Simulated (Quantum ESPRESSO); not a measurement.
# LiF (Griceite): functionals and potentials for phonons

Aim: how far do the phonons of LiF (Griceite) hang on the functional and the potentials?

Program: Quantum ESPRESSO 7.5. Level of theory: DFT LDA, scalar-relativistic, plane waves, PseudoDojo norm-conserving pseudopotentials. Results are calculated unless marked as measured.

## 1. Starting point

The structure is cubic, space group Fm-3m (No. 225). The conventional cell has a = 4.028 Å, b = 4.028 Å, c = 4.028 Å, α = 90.00°, β = 90.00°, γ = 90.00°. Nearest to Li lie 6 F at 2.01 Å. Nearest to F lie 6 Li at 2.01 Å. Farther neighbours and most contacts between anions are not listed.

## 2. A probe with smearing

A cheap run with smearing and empty bands tells whether the crystal has a gap, which decides between fixed occupations and smearing later on.

Contents of probe.in:

```
&control
   calculation = 'scf'
   prefix = 'x'
   outdir = './tmp'
   pseudo_dir = './pseudo'
   tprnfor = .true.
   tstress = .true.
   verbosity = 'high'
/
&system
   ibrav = 0
   nat = 2
   ntyp = 2
   ecutwfc = 84.0
   occupations = 'smearing'
   smearing = 'gaussian'
   degauss = 0.01
/
&electrons
   conv_thr = 1.0d-07
   mixing_beta = 0.7
   electron_maxstep = 100
/
ATOMIC_SPECIES
 Li      6.9400  Li.upf
 F      18.9984  F.upf
CELL_PARAMETERS angstrom
     0.000000000    2.014000000    2.014000000
     2.014000000    0.000000000    2.014000000
     2.014000000    2.014000000    0.000000000
ATOMIC_POSITIONS crystal
 Li     0.000000000   0.000000000   0.000000000
 F      0.500000000   0.500000000   0.500000000
K_POINTS automatic
 8 8 8 0 0 0
```

Command:

```sh
OMP_NUM_THREADS=1 mpirun -n 4 pw.x -nk 4 -in probe.in > probe.out
```

The log of the run:

```text
[banners, grids, parts of the stress and lines that vanish by symmetry left out]
Program PWSCF v.7.5
     Message from routine setup:
     using ibrav=0 with symmetry is DISCOURAGED, use correct ibrav instead
[...]
kinetic-energy cutoff     =      84.0000  Ry
     charge density cutoff     =     336.0000  Ry
     scf convergence threshold =      1.0E-07
[...]
Exchange-correlation= SLA  PW   NOGX NOGC
                           (   1   4   0   0   0   0   0)
[...]
48 Sym. Ops., with inversion, found
[...]
(     0          1          0      )
                  (     0          0          1      )
[...]
( -0.0000000  1.0000000  0.0000000 )
                  ( -0.0000000  0.0000000  1.0000000 )
[...]
(     1          0         -1      )
                  (     0          0         -1      )
[...]
(  0.0000000 -1.0000000 -0.0000000 )
[...]
(    -1          1          0      )
                  (     0          1         -1      )
[...]
( -1.0000000  0.0000000 -0.0000000 )
                  ( -0.0000000  1.0000000 -0.0000000 )
[...]
number of k points=    29  Gaussian smearing, width (Ry)=  0.0100
[...]
End of self-consistent calculation
[...]
the Fermi energy is     4.7653 ev
!    total energy              =     -63.66078922 Ry
[...]
convergence has been achieved in   7 iterations
[...]
atom    1 type  1   force =     0.00000000    0.00000000    0.00000000
     atom    2 type  2   force =     0.00000000   -0.00000000   -0.00000000
[...]
Total force =     0.000000     Total SCF correction =     0.000000
[...]
total   stress  (Ry/bohr**3)                   (kbar)     P=      -67.02
[...]
XML data file, charge density, pseudopotentials, collected wavefunctions

   JOB DONE.
```

The job ended after 2.9 s (4 MPI ranks of Intel Xeon Platinum 8488C (Sapphire Rapids), shared host; 10 s of CPU time).

This step gave:

- volume per atom: 8.169 Å³
- pressure: -6.702 GPa
- gap on the k-mesh: 8.864 eV

A gap of 8.9 eV opens on this mesh, so the crystal is taken as an insulator; the start stands at -6.7 GPa.

## 3. Relaxation

The relaxation runs at a cutoff a fifth above that of the response, since stress converges more slowly with the basis than frequencies do. Forces and stress are brought to rest with tight thresholds.

Contents of relax.in:

```
&control
   calculation = 'vc-relax'
   prefix = 'x'
   outdir = './tmp'
   pseudo_dir = './pseudo'
   tprnfor = .true.
   tstress = .true.
   forc_conv_thr = 2.0d-05
   etot_conv_thr = 1.0d-07
   nstep = 40
/
&system
   ibrav = 0
   nat = 2
   ntyp = 2
   ecutwfc = 101
   occupations = 'fixed'
   nbnd = 7
/
&electrons
   conv_thr = 1.0d-11
   mixing_beta = 0.7
   electron_maxstep = 100
/
&ions
/
&cell
   press_conv_thr = 0.2
/
ATOMIC_SPECIES
 Li      6.9400  Li.upf
 F      18.9984  F.upf
CELL_PARAMETERS angstrom
     0.000000000    2.014000000    2.014000000
     2.014000000    0.000000000    2.014000000
     2.014000000    2.014000000    0.000000000
ATOMIC_POSITIONS crystal
 Li     0.000000000   0.000000000   0.000000000
 F      0.500000000   0.500000000   0.500000000
K_POINTS automatic
 8 8 8 0 0 0
```

Command:

```sh
OMP_NUM_THREADS=1 mpirun -n 4 pw.x -nk 4 -in relax.in > relax.out
```

The log of the run:

```text
[banners, grids, parts of the stress and lines that vanish by symmetry left out]
[banner, memory and clock lines left out]
Program PWSCF v.7.5

[...]
kinetic-energy cutoff     =     101.0000  Ry
     charge density cutoff     =     404.0000  Ry
     scf convergence threshold =      1.0E-11
[...]
energy convergence thresh.=      1.0E-07
     force convergence thresh. =      2.0E-05
     press convergence thresh. =      2.0E-01
     Exchange-correlation= SLA  PW   NOGX NOGC
                           (   1   4   0   0   0   0   0)
[...]
48 Sym. Ops., with inversion, found
[...]
number of k points=    29
[...]
End of self-consistent calculation
[...]
highest occupied, lowest unoccupied level (ev):     0.5007    9.3649
!    total energy              =     -63.66081517 Ry
[...]
convergence has been achieved in   8 iterations
[...]
atom    1 type  1   force =    -0.00000000    0.00000000    0.00000000
     atom    2 type  2   force =     0.00000000    0.00000000    0.00000000
     Total force =     0.000000     Total SCF correction =     0.000000
[...]
total   stress  (Ry/bohr**3)                   (kbar)     P=      -66.56
[...]
number of bfgs steps    =   0
[...]
CELL_PARAMETERS (angstrom)
[...]
ATOMIC_POSITIONS (crystal)
Li               0.0000000000       -0.0000000000       -0.0000000000
F                0.5000000000        0.5000000000        0.5000000000
[...]
New effective cutoffs (rho, wfc):  412.65  103.29
[...]
End of self-consistent calculation
[...]
highest occupied, lowest unoccupied level (ev):     0.7776    9.9558
!    total energy              =     -63.66223067 Ry
[...]
convergence has been achieved in   6 iterations
[...]
atom    1 type  1   force =    -0.00000000    0.00000000    0.00000000
     atom    2 type  2   force =     0.00000000    0.00000000    0.00000000
     Total force =     0.000000     Total SCF correction =     0.000000
[...]
total   stress  (Ry/bohr**3)                   (kbar)     P=      -45.32
[...]
number of bfgs steps    =   1
[...]
CELL_PARAMETERS (angstrom)
[...]
ATOMIC_POSITIONS (crystal)
Li               0.0000000000        0.0000000000       -0.0000000000
F                0.5000000000        0.5000000000        0.5000000000
[...]
New effective cutoffs (rho, wfc):  427.19  106.93
[...]
End of self-consistent calculation
[...]
highest occupied, lowest unoccupied level (ev):     1.2226   10.9064
!    total energy              =     -63.66320560 Ry
[...]
convergence has been achieved in   7 iterations
[...]
atom    1 type  1   force =    -0.00000000    0.00000000    0.00000000
     atom    2 type  2   force =     0.00000000    0.00000000    0.00000000
     Total force =     0.000000     Total SCF correction =     0.000000
[...]
total   stress  (Ry/bohr**3)                   (kbar)     P=       -6.03
[...]
number of bfgs steps    =   2
[...]
CELL_PARAMETERS (angstrom)
[...]
ATOMIC_POSITIONS (crystal)
[...]
New effective cutoffs (rho, wfc):  429.40  107.48
[...]
End of self-consistent calculation
[...]
highest occupied, lowest unoccupied level (ev):     1.2913   11.0534
!    total energy              =     -63.66322002 Ry
[...]
convergence has been achieved in   7 iterations
[...]
atom    1 type  1   force =     0.00000000    0.00000000   -0.00000000
     atom    2 type  2   force =    -0.00000000    0.00000000   -0.00000000
     Total force =     0.000000     Total SCF correction =     0.000000
[...]
total   stress  (Ry/bohr**3)                   (kbar)     P=        0.62
[...]
number of bfgs steps    =   3
[...]
CELL_PARAMETERS (angstrom)
[...]
ATOMIC_POSITIONS (crystal)
[...]
New effective cutoffs (rho, wfc):  429.19  107.43
[...]
End of self-consistent calculation
[...]
highest occupied, lowest unoccupied level (ev):     1.2849   11.0396
!    total energy              =     -63.66322017 Ry
[...]
convergence has been achieved in   5 iterations
[...]
atom    1 type  1   force =    -0.00000000   -0.00000000   -0.00000000
     atom    2 type  2   force =     0.00000000    0.00000000    0.00000000
     Total force =     0.000000     Total SCF correction =     0.000000
[...]
total   stress  (Ry/bohr**3)                   (kbar)     P=       -0.01
[...]
number of bfgs steps    =   4
[...]
small trust_radius: resetting bfgs history
[...]
CELL_PARAMETERS (angstrom)
[...]
ATOMIC_POSITIONS (crystal)
[...]
New effective cutoffs (rho, wfc):  429.19  107.43
[...]
End of self-consistent calculation
[...]
highest occupied, lowest unoccupied level (ev):     1.2849   11.0397
!    total energy              =     -63.66322017 Ry
[...]
convergence has been achieved in   2 iterations
[...]
atom    1 type  1   force =     0.00000000    0.00000000   -0.00000000
     atom    2 type  2   force =     0.00000000   -0.00000000    0.00000000
     Total force =     0.000000     Total SCF correction =     0.000000
[...]
total   stress  (Ry/bohr**3)                   (kbar)     P=       -0.00
[...]
bfgs converged in   6 scf cycles and   5 bfgs steps
[...]
End of BFGS Geometry Optimization
     Final enthalpy           =     -63.6632201698 Ry
     File ./tmp/x.bfgs deleted, as requested
[...]
CELL_PARAMETERS (angstrom)
[...]
ATOMIC_POSITIONS (crystal)
Li               0.0000000000       -0.0000000000       -0.0000000000
F                0.5000000000        0.5000000000        0.5000000000
[...]
Final scf calculation at the relaxed structure.
[...]
kinetic-energy cutoff     =     101.0000  Ry
     charge density cutoff     =     404.0000  Ry
     scf convergence threshold =      1.0E-13
[...]
press convergence thresh. =      2.0E-01
     Exchange-correlation= SLA  PW   NOGX NOGC
                           (   1   4   0   0   0   0   0)
[...]
48 Sym. Ops., with inversion, found
[...]
number of k points=    29
[...]
End of self-consistent calculation
[...]
highest occupied, lowest unoccupied level (ev):     1.2849   11.0397
!    total energy              =     -63.66321523 Ry
[...]
convergence has been achieved in   9 iterations
[...]
atom    1 type  1   force =     0.00000000    0.00000000   -0.00000000
     atom    2 type  2   force =    -0.00000000   -0.00000000    0.00000000
     Total force =     0.000000     Total SCF correction =     0.000000
[...]
total   stress  (Ry/bohr**3)                   (kbar)     P=       -0.11
[...]
XML data file, charge density, pseudopotentials, collected wavefunctions
```

Wall time 12 s (4 MPI ranks); 47 s of CPU time.

Relaxation path:

```
step  energy less that of the first step (eV)  largest force (eV/Å)  pressure (GPa)  volume (Å³)
   1                                   0.0000                0.0000           -6.66        16.34
   2                                  -0.0193                0.0000           -4.53        15.79
   3                                  -0.0325                0.0000           -0.60        14.99
   4                                  -0.0327                0.0000            0.06        14.88
   5                                  -0.0327                0.0000            0.00        14.89
   6                                  -0.0327                0.0000            0.00        14.89
   7                                  -0.0327                0.0000           -0.01        14.89
```

| conventional cell, symmetrised | before | after | change |
| --- | --- | --- | --- |
| a (Å) | 4.028 | 3.905 | -3.1 % |
| b (Å) | 4.028 | 3.905 | -3.1 % |
| c (Å) | 4.028 | 3.905 | -3.1 % |
| volume (Å³/atom) | 8.17 | 7.44 | -8.9 % |

The relaxed structure:

```cif
data_structure
_symmetry_space_group_name_H-M 'P 1'
_symmetry_Int_Tables_number 1
_cell_length_a 2.7612
_cell_length_b 2.7612
_cell_length_c 2.7612
_cell_angle_alpha 60.000
_cell_angle_beta 60.000
_cell_angle_gamma 60.000
_cell_volume 14.89
loop_
_atom_site_label
_atom_site_type_symbol
_atom_site_fract_x
_atom_site_fract_y
_atom_site_fract_z
_atom_site_occupancy
Li1 Li 0.00000 0.00000 0.00000 1
F2 F 0.50000 0.50000 0.50000 1
```

The last row of the table of steps is pw.x's closing run on a basis chosen anew for the final cell, so its energy can jump.

Read from the output:

| Item | Value |
| --- | --- |
| volume per atom | 7.443 Å³ |
| pressure | -0.01100 GPa |
| gap on the k-mesh | 9.755 eV |

The volume changes by -8.9 % from the cell with which this run began.

## 4. Self-consistent run for the response

Perturbation theory inherits every error of the wavefunctions, so the threshold is set near the limit of the arithmetic. With a gap, occupations are fixed, which also allows the response to an electric field.

Contents of scf.in:

```
&control
   calculation = 'scf'
   prefix = 'x'
   outdir = './tmp'
   pseudo_dir = './pseudo'
   tprnfor = .true.
   tstress = .true.
/
&system
   ibrav = 0
   nat = 2
   ntyp = 2
   ecutwfc = 84.0
   occupations = 'fixed'
   nbnd = 7
/
&electrons
   conv_thr = 1.0d-12
   mixing_beta = 0.7
   electron_maxstep = 100
/
ATOMIC_SPECIES
 Li      6.9400  Li.upf
 F      18.9984  F.upf
CELL_PARAMETERS angstrom
     0.000000000    1.952480389    1.952480389
     1.952480389    0.000000000    1.952480389
     1.952480389    1.952480389    0.000000000
ATOMIC_POSITIONS crystal
 Li     0.000000000   0.000000000   0.000000000
 F      0.500000000   0.500000000   0.500000000
K_POINTS automatic
 8 8 8 0 0 0
```

Command:

```sh
OMP_NUM_THREADS=1 mpirun -n 4 pw.x -nk 4 -in scf.in > scf.out
```

The log of the run:

```text
[banners, grids, parts of the stress and lines that vanish by symmetry left out]
[banner, memory and clock lines left out]
Program PWSCF v.7.5

[...]
kinetic-energy cutoff     =      84.0000  Ry
     charge density cutoff     =     336.0000  Ry
     scf convergence threshold =      1.0E-12
[...]
Exchange-correlation= SLA  PW   NOGX NOGC
                           (   1   4   0   0   0   0   0)
[...]
48 Sym. Ops., with inversion, found
[...]
number of k points=    29
[...]
End of self-consistent calculation
[...]
highest occupied, lowest unoccupied level (ev):     1.2849   11.0398
!    total energy              =     -63.66318950 Ry
[...]
convergence has been achieved in   9 iterations
[...]
atom    1 type  1   force =     0.00000000   -0.00000000   -0.00000000
     atom    2 type  2   force =     0.00000000    0.00000000   -0.00000000
     Total force =     0.000000     Total SCF correction =     0.000000
[...]
total   stress  (Ry/bohr**3)                   (kbar)     P=       -0.16
[...]
XML data file, charge density, pseudopotentials, collected wavefunctions
```

The job ended after 2.5 s (4 MPI ranks; 8.5 s of CPU time).

Read from the output:

| Item | Value |
| --- | --- |
| pressure | -0.016 GPa |

The cell stands at -0.016 GPa, close enough for phonons.

(Continued in part 2 of 4.)

[Host names and launcher messages were left out of these logs when they were recorded.]

[Logs are printed without paths, hosts, clocks, repeated set-up lines and the standing remarks that a program may print on its own settings, such as how far it seeks lower states.]

[Hosts, paths, dates, database ids (printed as entryN), source tags and the programs' standing remarks are cut or masked in the printed files.]
